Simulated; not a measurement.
# AlN (F-43m): V_N, q = +1, part 2 of 2

Aim: the structure, spin and electronic states of V_N in AlN (F-43m) with charge +1. The model is a cell of 64 host atoms with 1 N taken out.

Plane-wave PAW DFT, r2SCAN; relaxation and single points of a defect supercell at fixed charge in a uniform background.

So far: The structure; Relaxing the atoms, r2SCAN.

## Step 3: Levels and charges at this geometry

Level of this step: plane-wave PAW DFT, r2SCAN; single point of a charged defect supercell on the structure relaxed with r2SCAN; PAW set soft_1.

The relaxed structure is kept and the sampling changed to a 2×2×2 shifted mesh. This run also reports how far each state near the gap is spread.

The sampling is now a 2×2×2 shifted mesh.

File qp1.point/input.yaml:

```yaml
crystal:
  checkpoint: "../qp1.relax.run"
  host: checkpoint
total_charge: 1
basis:
  ecutwfc: 500
  xc_grid: 2
hamiltonian:
  xc: r2scan
  pseudopotentials: { kind: paw, paw: { folder: soft_1 } }
kpoints:
  mp_grid: { grid: [2, 2, 2], shift: [0.5, 0.5, 0.5] }
scf:
  occupations: { method: fermi_dirac, width: 0.01 }
  max_iter: 80
output:
  forces: true
  eigenvalues: true
  charged_corrections:
    epsilon: 4.64
    static_epsilon: 8.51
    defect_position: [0.375, 0.375, 0.375]
  eigenstates: { localisation: true }
  populations: true
  band_densities: [{ bands: [v1, v1] }, { bands: [c1, c1] }]
  write_density: true
  write_potential: true
  volumetric_format: npy
  elf: true
checkpoint:
  read: "../qp1.relax.run"
  write: "../qp1.point.run"
  compress: false
  write_wavefunctions: false
  write_every: 100000
```

The run is started by

```
> dft run input.yaml --threads 4 --pin off --max-ram 7536MiB --backend cpu --events-out ev --progress --plain --runs-dir out
```

Numbers of over 12 decimals in the logs are rounded to 6 here.

The log of the run:

```text
[...]
crystal.checkpoint: the structure is that of <dir>, a `relax` run, at its step 5: its result, under r2scan at a charge of 1 e; 63 atoms read, 0 with a starting moment; crystal.structure_sha256 for this input is
[...]
Crystal: 63 atoms, lattice volume = 667.380 Å³
Basis set: ecut = 500 eV, 16879 PW (Γ), exchange–correlation on 128×128×128 points (8 copies of the dense FFT grid, shifted against one another)
Bands: 188, of which v1, the nominal top of the filled ones, is band 125 counted from 1 (124 counted from 0)
Symmetry: 1 space group operations
[...]
k-points: 4 of 8 (time reversal used)
[...]
SCF iter   6: F=-29329.335588 eV  HF=-29329.335588 eV  |F-HF|=6.20e-9  |Δ(HF+E_count)|=   6.68e-9  Δρ=1.88e-6  dr2=2.47e-8  dr2_τ=2.90e-9  ethr=4.00e-11  ⟨swp⟩=18.2  Hψ=5918  notcnv=0
SCF 1 converged in 6 iterations: F = -29329.335588 eV  dr2 = 2.47e-8
[...]
SCF converged after 6 iterations
Free energy (F): -29329.335588 eV
[...]
Internal energy: -29329.335588 eV  (E = F + TS)
E sigma→0 (E₀):  -29329.335588 eV
Fermi energy:    9.081590 eV
[...]
--- Forces (eV/Å), atoms counted from 1 ---
  atom   1  Al    -0.01976317    -0.02163731     0.01579233
  atom   2  Al    -0.02885597    -0.02389184     0.02576851
  [... 8 atoms left out ...]
  atom  11  Al     0.00005944     0.01041103     0.00779018
  [... 2 atoms left out ...]
  atom  14  N     -0.00623472     0.00086579    -0.02700955
  [... 3 atoms left out ...]
  atom  18  Al    -0.00816095    -0.00808373    -0.00664890
  [... 11 atoms left out ...]
  atom  30  N     -0.00495223     0.01110328    -0.01764844
  [... 2 atoms left out ...]
  atom  33  Al     0.01429430    -0.01266622     0.01293221
  [... 2 atoms left out ...]
  atom  36  N      0.00537005    -0.00822922    -0.02483089
  atom  37  N      0.00575640     0.03190304     0.00568583
  [... 7 atoms left out ...]
  atom  45  N      0.01662567     0.01424176     0.00781093
  [... 6 atoms left out ...]
  atom  52  N      0.01927492    -0.01328256    -0.01897576
  [... 3 atoms left out ...]
  atom  56  Al    -0.01740712    -0.00453440     0.01495658
  [... 7 atoms left out ...]
  max |Σ_I F_I| component: 1.45e-2 eV/Å
--- Charged-cell corrections in eV (Makov–Payne, q = +1.000 e, ε = 4.640 of the electrons, 8.510 with the ions) ---
[...]
E_corr1          = +0.503792  (monopole, q²α_M/2εL)
  F Makov-Payne    = n/a  (the rows are of the electrons' constant alone; dft place-levels tells what screens the charge)
[...]
--- Band table (eV) ---
[...]
[... further k-points left out ...]
--- Löwdin populations: 63 sites ---
  site symbol       q [e]
     0     Al      1.8802
     1     Al      1.8775
  [... 8 atoms left out ...]
    10     Al      2.0576
  [... 2 atoms left out ...]
    13      N      6.0328
  [... 3 atoms left out ...]
    17     Al      2.0583
  [... 11 atoms left out ...]
    29      N      6.0338
  [... 2 atoms left out ...]
    32     Al      2.0591
  [... 2 atoms left out ...]
    35      N      6.0329
    36      N      6.0329
  [... 7 atoms left out ...]
    44      N      6.0338
  [... 6 atoms left out ...]
    51      N      6.0338
  [... 3 atoms left out ...]
    55     Al      2.0543
  [... 7 atoms left out ...]
  spilling = 0.007939 (of n_electrons = 250.000000)
--- Band densities, each state counted as filled ---
  window                                       electrons  max residual (eV)  cut levels
  bands: [v1, v1]                               2.000000             3.1e-9           0
  bands: [c1, c1]                               2.000000             2.2e-4           0
```

It took 50 s on 4 threads of Arm Neoverse V2, shared host; peak memory 3.1 GiB; 3.2 min of CPU time.

Under r2SCAN at a 2×2×2 shifted mesh the largest force component on this structure is 0.04 eV/Å.

From eigenstates.tsv, first k-point; energies on the run's zero. The participation number counts the atoms that a state is spread over, of 63; bands count from 0.

| spin | band | energy (eV) | occupation | participation | largest share on | share |
| --- | --- | --- | --- | --- | --- | --- |
| both | 119 | 6.302 | 2.00 | 24.7 | N63 | 0.12 |
| both | 120 | 6.302 | 2.00 | 24.7 | N63 | 0.12 |
| both | 121 | 6.348 | 2.00 | 35.6 | N28 | 0.04 |
| both | 122 | 6.457 | 2.00 | 36.7 | N55 | 0.05 |
| both | 123 | 6.457 | 2.00 | 36.8 | N23 | 0.04 |
| both | 124 | 7.194 | 2.00 | 13.3 | Al33 | 0.13 |
| both | 125 | 10.967 | 0.00 | 15.4 | Al56 | 0.19 |
| both | 126 | 11.101 | 0.00 | 22.4 | Al11 | 0.13 |
| both | 127 | 11.102 | 0.00 | 22.5 | Al33 | 0.13 |
| both | 128 | 11.533 | 0.00 | 52.3 | Al56 | 0.05 |
| both | 129 | 11.645 | 0.00 | 35.3 | Al11 | 0.10 |

Under r2SCAN at the first k-point of a 2×2×2 shifted mesh, the highest filled state is spread over 13 of 63 atoms, and the lowest empty one, 3.77 eV above it, is spread over 15 of 63 atoms.

Löwdin populations of the atoms near the centre, and their excess over far atoms of the same element, which can also hold differences between inequivalent host sites (the log counts sites from 0):

```
atom  distance from the centre (Å)  electrons  excess
Al33                          1.95      2.059   0.178
Al56                          1.95      2.054   0.173
Al11                          1.95      2.058   0.176
Al18                          1.96      2.058   0.177
 N45                          3.07      6.034  -0.005
 N36                          3.08      6.033  -0.006
 N14                          3.08      6.033  -0.006
 N52                          3.08      6.034  -0.005
```

Smooth density of the highest filled band in the ac plane at fractional y = 0.375, through the centre, with atoms of N within 0.45 Å of it.

Ten steps, logarithmic in the rise over the least value, from '0' (0.00 Å⁻³) to '9' (0.12 Å⁻³), each cell a mean:
```
122110000000001221123331
100000000000000000245653
100000000000000000256663
100000000000000000246653
111100000000001111134542
233210000000002332112221
355410000000003554210001
467621000000123775310002
467664100100256775310002
234884023331268633110001
004652256654146520000000
002212577876412210000000
000025789998641000000000
000146899999753000000000
000247899999863100000000
000147899999763000000000
000036899998752000000000
001114688887520100000000
003431467765224410000000
114773134442158621100001
356774101210268664210001
468643100000244775310002
456510000000003665310002
344310000000002443211111
```
Columns run along a (8.7 Å), rows up along c (8.7 Å). Atoms in or near the plane, at fractional coordinates: N at (0.13, 0.13), N at (0.13, 0.62), N at (0.37, 0.87), N at (0.62, 0.13), N at (0.87, 0.37), N at (0.62, 0.62), N at (0.87, 0.87).

Smooth density of the lowest empty band in the ac plane at fractional y = 0.375, through the centre, with atoms of N within 0.45 Å of it.

Ten steps, logarithmic in the rise over the least value, from '0' (0.01 × 1e-2 Å⁻³) to '9' (4.03 × 1e-2 Å⁻³), each cell a mean:
```
555432111111134555421113
455431035542024554324531
344431057763024444136751
345431046652024454236641
455432023321134555323322
565432122222234566532134
666431244543224566654445
666552356664145666655455
556884467776268765554445
447983688987469854444444
225754799998636642322223
212357899999864222210001
245689999999987643212321
356899998789998764225641
357899986579999865236751
357899987689998765236751
356789998899998654224531
234568999999876432100001
213435899999743421221112
336973689998558853333333
456994578886379854444444
566663467765257666555455
666531355554124566654455
665432233332224566543345
```
Columns run along a (8.7 Å), rows up along c (8.7 Å). Atoms in or near the plane, at fractional coordinates: N at (0.13, 0.13), N at (0.13, 0.62), N at (0.37, 0.87), N at (0.62, 0.13), N at (0.87, 0.37), N at (0.62, 0.62), N at (0.87, 0.87).

Electrostatic potential energy in the ac plane at fractional y = 0.375, through the centre, with atoms of N within 0.45 Å of it. With pseudopotentials it is smooth inside the atoms' cores, unlike the true potential.

Values in eV, 13 rows by 16 columns, each cell a mean:
```
  7   8   9   7   6  -2  -6   5   7   8   9   7   7  -2  -6   5
  9   9   9   9   6 -28 -36  -2   9   9   9   9   6 -28 -36  -2
  6   8   9   7   6  -1  -5   5   6   8   9   7   6  -1  -5   6
  6   4   2   6   6   8   9   6   6   4   2   6   6   8   9   6
  6 -25 -34  -2   9   9   9   9   6 -26 -34  -1   9   9   9   9
  7  -9 -16   3   7   8   9   8   7 -10 -16   4   7   8   9   7
  5   8   9   6   5   8   9   6   6   8   9   6   5   7   7   6
  8   9   9   8   8   9   9   9   8   9   9   8   7 -19 -27   1
  8   9   9   8   8   9   9   9   8   9   9   8   7 -18 -26   1
  5   8   9   6   5   8   9   6   5   8   9   6   5   7   7   6
  7 -11 -18   3   7   8   9   8   7 -11 -17   4   7   8   9   8
  6 -24 -33  -1   9   9   9   9   6 -25 -33  -1   9   9   9   9
  6   5   3   6   6   8   9   6   6   5   3   6   6   8   9   6
```
Columns run along a (8.7 Å; values clipped at the 3rd and 97th percentile), rows up along c (8.7 Å). Atoms in or near the plane, at fractional coordinates: N at (0.13, 0.13), N at (0.13, 0.62), N at (0.37, 0.87), N at (0.62, 0.13), N at (0.87, 0.37), N at (0.62, 0.62), N at (0.87, 0.87).

From the caveats of place-levels on the r2SCAN run of this state at a 2×2×2 shifted mesh, each cut to its opening words:

- charge +1: it parts from the run at its places by a charge that spreads by about 2.3 Å along one vector (1.5 Å or more is wide), by its potential at epsilon 4.64, taken [...]

## Step 4: Summary of results

```json
{
 "charge": "+1",
 "total moment": "none, the run has no spin polarisation",
 "energy gained in the first finished relaxation of this state as set up": "1.87 eV, from the randomly displaced start",
 "largest displacement from the ideal sites": "0.06 Å",
 "atoms nearest to the centre": "Al 1.95, Al 1.95, Al 1.95, Al 1.96, N 3.07, N 3.08, N 3.08, N 3.08, N 3.08, N 3.08, N 3.08, N 3.08, N 3.08, N 3.08 Å",
 "highest filled state at the first k-point": "spread over 13 of 63 atoms",
 "lowest empty state at the first k-point": "3.77 eV above it, spread over 15 of 63 atoms"
}
```

In words: At charge +1 the cell relaxes by 1.87 eV from its start (a figure that depends in part on that start) in its first finished relaxation; after the last one (r2SCAN) atoms stand up to 0.06 Å from the ideal sites; at the first k-point the highest filled state is spread over 13 of 63 atoms and the lowest empty one lies 3.77 eV above it. place-levels (r2SCAN) holds charge +1 at 0 μB, and puts (+2/+1) at 0.53 eV and (+1/0) at 3.59 eV above the valence top, with a gap of 3.93 eV. The energy fell by 1.867 eV from the randomly displaced start; against the sites as typed, Al56 ends farthest off, by 0.06 Å, once the mean shift is taken out. Against a neutral run at the same places, place-levels reads the difference in charge as wide (2.29 Å where it is widest against the cell, wide from 1.51 Å); the carrier so read can be that of either run. Keep in mind: the images are only 8.7 Å apart; r2SCAN makes the gap too small and tends to spread out bound carriers.

[Logs are printed without paths, hosts, clocks, repeated set-up lines and the standing remarks that a program may print on its own settings, such as how far it seeks lower states.]

[Hosts, paths, dates, database ids (printed as entryN), source tags and the programs' standing remarks are cut or masked in the printed files.]

[A defect's name tells the site on which it was built; relaxed atoms can leave that site.]

[For some hosts the program warned that the k-mesh of the response run may be too coarse for force constants and the static dielectric constant; such warnings are not shown here.]
